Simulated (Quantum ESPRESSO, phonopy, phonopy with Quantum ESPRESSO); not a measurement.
Computed results, one entry a study.

GaAs (F-43m): phonons against volume. It takes space group F-43m (No. 216, cubic). Conventional cell: a = 5.604 Å, b = 5.604 Å, c = 5.604 Å, α = 90.00°, β = 90.00°, γ = 90.00°. Nearest to Ga lie 4 As at 2.43 Å. As has 4 Ga at 2.43 Å nearest. Farther neighbours are not listed. The calculation used DFT LDA, scalar-relativistic, plane waves, GBRV ultrasoft pseudopotentials in Quantum ESPRESSO 7.5, phonopy with Quantum ESPRESSO 4.10.0 / 7.5 and phonopy 4.10.0, with cutoff 45 Ry, 8×8×8 k-mesh, Gaussian occupations, smearing width 0.002 Ry, 2×2×2 supercell, supercell k mesh 4×4×4, displacement 0.02 Å in one of its runs. The volume expansion coefficient at 300 K is 12.62 1e-6/K. The isothermal bulk modulus at 300 K is 70.94 GPa, the C_P at 300 K is 23.24 J/mol-atom/K and the Grüneisen parameter at 300 K is 0.517. The mean mode Grüneisen parameter at 300 K is 0.473. Near room temperature GaAs expands by 12.6 × 10⁻⁶/K in volume by LDA, with C_P = 23.2 J/(mol K) per mole of atoms and B_T = 70.9 GPa. The q-mesh is coarse, and the expansion can converge slowly with it. The printed pressures lie 0.43 GPa below −dE/dV of the same runs on average, in a series that spans 5.8 GPa: energy and stress disagree, as they do when the basis is incomplete, so the pressures are not converged. The gap is near zero in part of this series and the runs use smearing, so partly filled states at the band edge can make or hide a soft mode on these k-meshes; denser meshes were not tried.

Measured cost of this study's runs, whether or not they are used above (Quantum ESPRESSO's pw.x, LDA, GaAs, cutoff 45 Ry), on shared hosts:

| run | atoms | k-mesh | supercell | hardware | runs | wall time |
| --- | --- | --- | --- | --- | --- | --- |
| SCF | 2 | 6×6×6 | – | 4 MPI ranks of Intel Xeon Platinum 8488C (Sapphire Rapids) | 1 | 4.7 s |
| cell relaxation | 2 | 12×12×12 | – | 4 MPI ranks of Intel Xeon Platinum 8488C (Sapphire Rapids) | 1 | 46 s |
| SCF | 2 | 12×12×12 | – | 4 MPI ranks of Intel Xeon Platinum 8488C (Sapphire Rapids) | 6 | 9.7 to 16 s each |
| SCF | 16 in the unit cell | 4×4×4 | 2×2×2 | 2 MPI ranks of Intel Xeon Platinum 8488C (Sapphire Rapids) | 3 | 13 to 15 min each |
| SCF | 16 in the unit cell | 3×3×3 | 2×2×2 | 2 MPI ranks of Intel Xeon Platinum 8488C (Sapphire Rapids) | 2 | 5 to 6.1 min each |
| SCF | 16 in the unit cell | 6×6×6 | 2×2×2 | 2 MPI ranks of Intel Xeon Platinum 8488C (Sapphire Rapids) | 2 | 38 to 42 min each |

[Hosts, paths, dates, database ids (printed as entryN), source tags and the programs' standing remarks are cut or masked in the printed files.]

[A step with changed settings may run another functional than the one named; its input shows which.]
